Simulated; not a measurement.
## Which way do the moments of EuZn2P2 point?

Wanted: the anisotropy energy of EuZn2P2 on more than one mesh.

Calculated with an electronic-structure code; PBEsol with U = 6 eV on Eu f; plane-wave spin-polarised DFT, collinear, default PAW files, self-consistent single point.

## Step 1: Starting point

Symmetry: P-3m1, No. 164, trigonal system. The conventional cell has a = 4.064 Å, b = 4.064 Å, c = 6.911 Å, α = 90.00°, β = 90.00°, γ = 120.00°. Eu has 6 P at 3.00 Å nearest. Zn has 4 P at 2.44 to 2.51 Å nearest. Nearest to P lie 4 Zn at 2.44 to 2.51 Å and 3 Eu at 3.00 Å. Farther neighbours are not listed.

## Step 2: The magnetic state

The anisotropy is taken about the ferromagnetic state from the start «ferro +», the lowest with moments of 2 typed orders that finished; other orders were not tried. Wavevectors q are in fractions of the reciprocal vectors of the smallest cell of the crystal, not of the conventional one.

File input.yaml:

```yaml
crystal:
  lattice:
    - [4.0641881185, 0.0, 0.0]
    - [-2.0320940593, 3.5196901564, 0.0]
    - [0.0, 0.0, 6.91072704]
  atoms:
    - { symbol: Eu, position: [0.0, 0.0, 0.0], spin: 7.0 }
    - { symbol: Zn, position: [0.66666667, 0.33333333, 0.36594143] }
    - { symbol: Zn, position: [0.33333333, 0.66666667, 0.63405857] }
    - { symbol: P, position: [0.66666667, 0.33333333, 0.72976618] }
    - { symbol: P, position: [0.33333333, 0.66666667, 0.27023382] }
magnetization:
  spin_polarized: true
kpoints:
  mp_grid: { grid: [12, 12, 8] }
hamiltonian:
  xc: pbesol
  hubbard: { sites: [{ species: Eu, l: f, u_eff: 6.0 }] }
scf:
  occupations: { method: fermi_dirac, width: 0.1 }
checkpoint:
  write: ground.run
  compress: false
  write_wavefunctions: false
  write_every: 100000
```

Run with:

```console
$ dft run input.yaml --threads 4 --pin off --max-ram 8192MiB --backend cpu --events-out ev --progress --plain --runs-dir out
```

Numbers of over 12 decimals in the logs are rounded to 6 here.

What it wrote:

```text
Eu: projections on atomic orbitals take those of the free atom [Kr 4d10] 4f7 5s2 5p6 5d0 6s2, of charge +0.00 (hamiltonian.pseudopotentials.projection_atoms); the dataset's partial waves leave at most 1.0e-3 of an orbital's norm unspanned inside its sphere
Zn: projections on atomic orbitals take those of the free atom [Ar] 3d10 4s2, of charge +0.00 (hamiltonian.pseudopotentials.projection_atoms); the dataset's partial waves leave at most 6.8e-7 of an orbital's norm unspanned inside its sphere
P: projections on atomic orbitals take those of the free atom [Ne] 3s2 3p3, of charge +0.00 (hamiltonian.pseudopotentials.projection_atoms); the dataset's partial waves leave at most 1.0e-7 of an orbital's norm unspanned inside its sphere
Engine: dft, aarch64-unknown-linux-gnu
Pseudopotentials: kind: paw
Pseudopotential: Eu, paw, valence charge 17, recommended cutoff 420 eV (normal), Eu.paw
Pseudopotential: Zn, paw, valence charge 12, recommended cutoff 420 eV (normal), Zn.paw
Pseudopotential: P, paw, valence charge 5, recommended cutoff 420 eV (normal), P.paw
Functional definition: PBEsol
  exchange = pbesol_x
  correlation = pbesol_c
Crystal: 5 atoms, lattice volume = 98.856 Å³
Basis set: ecut = 420 eV, 1955 PW (Γ)
Bands: 39, of which v1, the nominal top of the filled ones, is band 26 counted from 1 (25 counted from 0)
Symmetry: 12 space group operations
Space group: P-3m1 (ITA 164), of the structure as read, at distance tolerance 4.6e-5 Å
Magnetic group: BNS 164.85 (UNI 1315), of the structure as read, at distance tolerance 4.6e-5 Å
k-points: 131 of 1152
Non-local potential: Eu, projectors of the file, l = 0: 3, l = 1: 2, l = 2: 2, l = 3: 3
Non-local potential: Zn, projectors of the file, l = 0: 2, l = 1: 2, l = 2: 3, l = 3: 1
Non-local potential: P, projectors of the file, l = 0: 2, l = 1: 2, l = 2: 2
PAW form: soft (Blöchl's): semilocal exchange-correlation on the pseudo side does not see the compensation charge
PAW frozen core: Eu, regenerated for the run's functional, and the local potential with it (the file was generated under x = pbe(κ = 0.804, μ = 0.219515), c = pbe(β = 0.066725))
PAW frozen core: Zn, regenerated for the run's functional, and the local potential with it (the file was generated under x = pbe(κ = 0.804, μ = 0.219515), c = pbe(β = 0.066725))
PAW frozen core: P, regenerated for the run's functional, and the local potential with it (the file was generated under x = pbe(κ = 0.804, μ = 0.219515), c = pbe(β = 0.066725))
PAW one-centre angular grid: Eu, 590 points (default); XC on 64 Gauss nodes
PAW one-centre angular grid: Zn, 590 points (default); XC on 64 Gauss nodes
PAW one-centre angular grid: P, 110 points (default); XC on 64 Gauss nodes
Initial density: superposition of atomic densities (chi_scale 0.1, normalization cell, long waves kept (reshape's long-wave potential 0.15 eV rms))
Initial wavefunctions: pseudopotential atomic-orbital guess
Functional: x = pbesol(κ = 0.804, μ = 0.123457), c = pbesol(β = 0.046)
SCF iter   1: F=—  HF=-16708.530049 eV  |F-HF|=—  |Δ(HF+E_count)|=         —  Δρ=3.68e-2 (↑3.68e-2 ↓2.60e-2)  dr2=2.60e0  dr2_m=4.55e-1  M=6.995 μB ∫|m|=7.085 μB  β_m=0.30  ethr=3.10e-3  ⟨swp⟩=6.7  Hψ=51003  notcnv=0  defer=89
preconditioner: auto → Kerker (q_TF=auto, 2.443 Å⁻¹)  [metal: Δε(μ)=0.081 eV  Ē_g=11.903 eV  σ=0.100 eV  W_gap=0.19  n_scr=22 (ndim 8)  ℏωp=26.1 eV  f_vac=0.000  D(μ)=0.22/eV (n_scr^D=0)]
spin=Collinear: Kerker preconditioning applied to the charge; magnetization (m = ρ↑ − ρ↓) channel mixes plain (no charge-response kernel on spin).
SCF iter   2: F=—  HF=-16708.757946 eV  |F-HF|=—  |Δ(HF+E_count)|=   2.28e-1  Δρ=2.45e-2 (↑2.45e-2 ↓1.83e-2)  dr2=1.31e0  dr2_m=2.08e-1  M=6.998 μB ∫|m|=7.113 μB  β_m=0.52  ethr=3.10e-3  ⟨swp⟩=2.8  Hψ=17018  notcnv=0  defer=2
[...]
SCF iter   7: F=—  HF=-16709.732931 eV  |F-HF|=—  |Δ(HF+E_count)|=   1.27e-3  Δρ=2.54e-4 (↑2.54e-4 ↓2.08e-4)  dr2=3.04e-4  dr2_m=7.29e-6  M=7.000 μB ∫|m|=7.177 μB  β_m=0.89  ethr=5.17e-6  ⟨swp⟩=2.7  Hψ=18053  notcnv=0
SCF iter   8: F=—  HF=-16709.733041 eV  |F-HF|=—  |Δ(HF+E_count)|=   1.10e-4  Δρ=7.30e-5 (↑7.30e-5 ↓4.78e-5)  dr2=2.45e-5  dr2_m=5.01e-7  M=7.000 μB ∫|m|=7.178 μB  β_m=0.95  ethr=5.96e-7  ⟨swp⟩=2.1  Hψ=13515  notcnv=0
Initial density: handed on by an earlier stage of this run
iter 1 solved again at ethr=5.19e-8 eV; its pass at ethr=1.96e-6 eV (dr2=2.65e-5 eV) is discarded
SCF iter   1: F=—  HF=-16709.733059 eV  |F-HF|=—  |Δ(HF+E_count)|=         —  Δρ=6.16e-5 (↑6.16e-5 ↓4.82e-5)  dr2=1.65e-5  dr2_m=6.55e-7  M=7.000 μB ∫|m|=7.178 μB  ethr=5.19e-8  ⟨swp⟩=2.2  Hψ=89148  notcnv=0
iteration 1: the SCF starts in the orbital order of the open f shells that the search before it chose, by its bands or by converging an SCF in each of two, with that order's moments; no other order was found more than 0.2 meV higher (one found slightly lower counts as degenerate)
preconditioner: auto → Kerker (q_TF=auto, 2.443 Å⁻¹)  [metal: Δε(μ)=0.145 eV  Ē_g=12.449 eV  σ=0.100 eV  W_gap=0.31  n_scr=22 (ndim 8)  ℏωp=26.1 eV  f_vac=0.009  D(μ)=0.10/eV (n_scr^D=0)]
spin=Collinear: Kerker preconditioning applied to the charge; magnetization (m = ρ↑ − ρ↓) channel mixes plain (no charge-response kernel on spin).
SCF iter   2: F=—  HF=-16709.733076 eV  |F-HF|=—  |Δ(HF+E_count)|=   1.68e-5  Δρ=2.65e-5 (↑2.65e-5 ↓2.45e-5)  dr2=1.95e-5  dr2_m=1.28e-8  M=7.000 μB ∫|m|=7.178 μB  β_m=0.30  ethr=3.24e-8  ⟨swp⟩=2.0  Hψ=15952  notcnv=0
SCF iter   3: F=—  HF=-16709.733075 eV  |F-HF|=—  |Δ(HF+E_count)|=   1.38e-6  Δρ=2.07e-5 (↑2.07e-5 ↓1.94e-5)  dr2=1.35e-5  dr2_m=1.42e-8  M=7.000 μB ∫|m|=7.178 μB  β_m=0.64  ethr=3.24e-8  ⟨swp⟩=1.0  Hψ=10219  notcnv=0
SCF iter   4: F=—  HF=-16709.733072 eV  |F-HF|=—  |Δ(HF+E_count)|=   2.24e-6  Δρ=2.17e-5 (↑2.17e-5 ↓7.03e-6)  dr2=1.39e-6  dr2_m=1.10e-7  M=7.000 μB ∫|m|=7.178 μB  β_m=0.53  ethr=2.64e-8  ⟨swp⟩=1.5  Hψ=10467  notcnv=0
SCF iter   5: F=—  HF=-16709.733072 eV  |F-HF|=—  |Δ(HF+E_count)|=   4.37e-7  Δρ=5.07e-6 (↑4.88e-6 ↓5.07e-6)  dr2=1.93e-7  dr2_m=3.74e-9  M=7.000 μB ∫|m|=7.178 μB  β_m=0.77  ethr=2.72e-9  ⟨swp⟩=1.9  Hψ=12399  notcnv=0
SCF iter   6: F=-16709.733072 eV  HF=-16709.733072 eV  |F-HF|=9.86e-9  |Δ(HF+E_count)|=   2.82e-8  Δρ=1.84e-6 (↑1.81e-6 ↓1.84e-6)  dr2=2.23e-8  dr2_m=1.60e-11  M=7.000 μB ∫|m|=7.178 μB  ethr=1.96e-10  ⟨swp⟩=5.9  Hψ=34308  notcnv=0
SCF 1 converged in 6 iterations: F = -16709.733072 eV  dr2 = 2.23e-8
[...]
SCF converged after 14 iterations (8 of them in the search for the orbital order of the open f shells)
Magnetization: 6.9999 μB (28.9999 up, 22.0001 down)
Absolute magnetization: 7.1795 μB (∫|ρ↑−ρ↓|, with the PAW one-centre terms)
Spin contamination: 0.0175 ħ² per cell (⟨S²⟩ above its minimum at these occupations)
Per-site moments (μB) at R_I (Å): [(6.852824, 1.237051), (-0.00434131, 1.005632), (-0.00434131, 1.005632), (-0.028745, 1.005632), (-0.028745, 1.005632)]
Free energy (F): -16709.733072 eV
Harris-Foulkes:  -16709.733072 eV  (|F-HF|=9.86e-9)
Internal energy: -16709.728984 eV  (E = F + TS)
E sigma→0 (E₀):  -16709.731028 eV
Entropy (-TS):   -0.004088 eV (-0.818 meV/atom)
Fermi energy:    9.964441 eV
--- Per-component energies (eV) ---
  E_band       = 79.184068
  E_kinetic    = 756.252825
  E_local      = -5636.916535  (includes V_loc(G=0)·N_el)
  E_nonlocal   = 1775.308734
  E_hartree    = 2333.043745
  E_xc         = -571.253893
  E_vxc        = -431.367139  (∫ρ·V_xc dr)
  E_hubbard    = 0.175228  (on-site DFT+U / exact-exchange correction)
  E_vhub       = -20.568742  (the Hubbard potential's part of the band-sum identity)
  E_paw        = -10976.728721  (= ΣΔE_a)
  E_vpaw       = -1029.614554  (= ΣTr[D̂ρ^β])
  E_aug_tail   = -0.000732  (compensation charges beyond the density's cutoff)
  E_ewald      = -4391.883370
  E_core_change = 2.273733  (= ΣΔE_core)
  E_smearing   = -0.004088  (= −TS)
  E_closure    = -0.000000  (closes the sum)
  Σ components = -16709.733072   (vs F -16709.733072, Δ=0.00e0)
--- Band table (eV; the first three rows and the last of 262) ---
  k-point 0 ↑: bands = [... 22 lower, 8.0354, 8.1398, 8.1439, 8.1439, 9.8980, 9.9659, 9.9659, 10.7289, ... 9 higher]
  k-point 1 ↑: bands = [... 22 lower, 8.0356, 8.1398, 8.2089, 8.2089, 9.4912, 9.8569, 9.8569, 10.5521, ... 9 higher]
  k-point 2 ↑: bands = [... 22 lower, 8.0372, 8.1398, 8.3647, 8.3647, 8.8322, 9.6008, 9.6008, 10.4422, ... 9 higher]
  k-point 130 ↓: bands = [... 22 lower, 12.0422, 12.0422, 14.3852, 14.4622, 14.5108, 14.5108, 16.3511, 16.3511, ... 9 higher]
Occupation matrices written to <dir>
```

The job ended after 33 s (4 threads of Arm Neoverse V2, shared host; peak memory 1.1 GiB).

Site moment by atom:

```
atom  site moment (μB)
 Eu1              6.85
 Zn2              0.00
 Zn3              0.00
  P4             -0.03
  P5             -0.03
```

## Step 3: Anisotropy on a 10×10×6 mesh

Without spin–orbit coupling the computed energy does not depend on the moments' direction. This run adds it in second variation and turns the moments along several directions.

Edit input.yaml of step 2 so:

```diff
@@ -6,3 +6,3 @@
   atoms:
-    - { symbol: Eu, position: [0.0, 0.0, 0.0], spin: 7.0 }
+    - { symbol: Eu, position: [0.0, 0.0, 0.0], spin: 6.9 }
     - { symbol: Zn, position: [0.66666667, 0.33333333, 0.36594143] }
@@ -20,6 +20,9 @@
   occupations: { method: fermi_dirac, width: 0.1 }
+  lower_state_search: "off"
+output:
+  eigenstates:
+    nscf_kmesh: { grid: [10, 10, 6] }
+    top_band: c78
+    magnetocrystalline_anisotropy: {}
 checkpoint:
-  write: ground.run
-  compress: false
-  write_wavefunctions: false
-  write_every: 100000
+  read: ground.run
```

What it wrote:

```text
Warning: checkpoint.read: spin seed differs: saved …, current …; the loaded state replaces the seed-built initial guess (but the starting_ns of a DFT+U solve that opens without the state's occupation matrices), so the run may converge into the producing seed's basin, or, where the symmetry group that follows from this deck's starting moments and starting_ns does not hold the saved magnetisation, lose that magnetisation at its first build. Where atoms have moved since the state was saved, this difference can also decide whether moments are moved with them. A self-consistent run of this deck without the state starts from its starting moments and, under a DFT+U term, its starting_ns
[...]
Crystal: 5 atoms, lattice volume = 98.856 Å³
Basis set: ecut = 420 eV, 1955 PW (Γ)
Bands: 35, of which v1, the nominal top of the filled ones, is band 26 counted from 1 (25 counted from 0)
Symmetry: 12 space group operations
[...]
k-points: 131 of 1152
[...]
Starting moments: Σ|m| = 6.9 μB on 1 of 5 sites; this step starts from the density that it was given
[...]
SCF iter   1: F=—  HF=-16709.733072 eV  |F-HF|=—  |Δ(HF+E_count)|=         —  Δρ=1.87e-6 (↑1.87e-6 ↓1.74e-6)  dr2=2.37e-8  dr2_m=6.46e-11  M=7.000 μB ∫|m|=7.178 μB  β_m=0.30  ethr=5.66e-7  ⟨swp⟩=3.6  Hψ=71354  notcnv=0
eigensolver tolerance schedule: the retry pair's looser diagonalisation over-reported the residual by 12208.77 of it (diagonalisation noise at an unbounded share of the residual, at the tolerance the schedule requests for it); recorded, not acted on — ethr = c·dr2/N_el stays at c = 1.0e-1
[...]
SCF iter   2: F=—  HF=-16709.733072 eV  |F-HF|=—  |Δ(HF+E_count)|=   2.75e-7  Δρ=1.23e-6 (↑1.05e-6 ↓1.23e-6)  dr2=1.47e-8  dr2_m=4.56e-11  M=7.000 μB ∫|m|=7.178 μB  β_m=0.46  ethr=4.64e-11  ⟨swp⟩=10.2  Hψ=44180  notcnv=0
SCF iter   3: F=-16709.733072 eV  HF=-16709.733072 eV  |F-HF|=2.27e-9  |Δ(HF+E_count)|=  6.15e-10  Δρ=7.55e-7 (↑7.06e-7 ↓7.55e-7)  dr2=8.11e-9  dr2_m=1.10e-11  M=7.000 μB ∫|m|=7.178 μB  ethr=2.87e-11  ⟨swp⟩=1.0  Hψ=19457  notcnv=0
SCF 1 converged in 3 iterations: F = -16709.733072 eV  dr2 = 8.11e-9
[...]
NSCF: frozen V_eff on 72 k-points
Magnetocrystalline anisotropy: 0 of 72 k-points coupled
Magnetocrystalline anisotropy: 64 of 72 k-points coupled
Magnetocrystalline anisotropy: 72 of 72 k-points coupled
WARN: output.eigenstates.magnetocrystalline_anisotropy: its error can be most of it. The directions' energies differ by 7.34e-5 eV, and taking the induced magnetisation to first order in the spin–orbit coupling leaves an estimated error of 1.03e-4 eV. Compare self-consistent runs with magnetization.spin_orbit
SCF converged after 3 iterations
Magnetization: 6.9999 μB (28.9999 up, 22.0001 down)
Absolute magnetization: 7.1795 μB (∫|ρ↑−ρ↓|, with the PAW one-centre terms)
[...]
Per-site moments (μB) at R_I (Å): [(6.852820, 1.237051), (-0.00434116, 1.005632), (-0.00434116, 1.005632), (-0.028744, 1.005632), (-0.028744, 1.005632)]
Free energy (F): -16709.733072 eV
[...]
Internal energy: -16709.728984 eV  (E = F + TS)
E sigma→0 (E₀):  -16709.731028 eV
Entropy (-TS):   -0.004088 eV (-0.818 meV/atom)
Fermi energy:    9.964439 eV
[...]
--- Band table (eV; the first three rows and the last of 262) ---
  k-point 0 ↑: bands = [... 22 lower, 8.0354, 8.1398, 8.1439, 8.1439, 9.8980, 9.9659, 9.9659, 10.7289, ... 5 higher]
  k-point 1 ↑: bands = [... 22 lower, 8.0356, 8.1399, 8.2089, 8.2089, 9.4912, 9.8569, 9.8569, 10.5520, ... 5 higher]
  k-point 2 ↑: bands = [... 22 lower, 8.0372, 8.1399, 8.3647, 8.3647, 8.8322, 9.6008, 9.6008, 10.4422, ... 5 higher]
  k-point 130 ↓: bands = [... 22 lower, 12.0422, 12.0422, 14.3852, 14.4622, 14.5108, 14.5108, 16.3511, 16.3511, ... 5 higher]
Occupation matrices written to <dir>
```

Elapsed: 64 s, on 4 threads; peak memory 1.3 GiB.

Read from the output:

- free energy: -16709.7331 eV
- gap by band count: 0.1386 eV
- magnetization: 7.000 μB
- symmetry operations: 12
- final state: ferromagnetic
- electrons in the Hubbard shells: 6.973 electrons
- kernel scale: 1.009
- Goldstone residual: 0.01000
- uniaxial constants K1, K2: -0.06968, -0.003755 meV
- K1, K2 by tetrahedra: -0.06399, -0.005453 meV

[end of part 1 of 2]

[Logs and program files are shortened in this print: banners, set-up blocks, solver, clock and traceback lines can be left out without a mark of their own.]

[Logs are printed without paths, hosts, clocks, repeated set-up lines and the standing remarks that a program may print on its own settings, such as how far it seeks lower states.]

[Hosts, paths, dates, database ids (printed as entryN), source tags and the programs' standing remarks are cut or masked in the printed files.]

[Where a cell is said to come from a database of computed structures, the database is the Materials Project.]
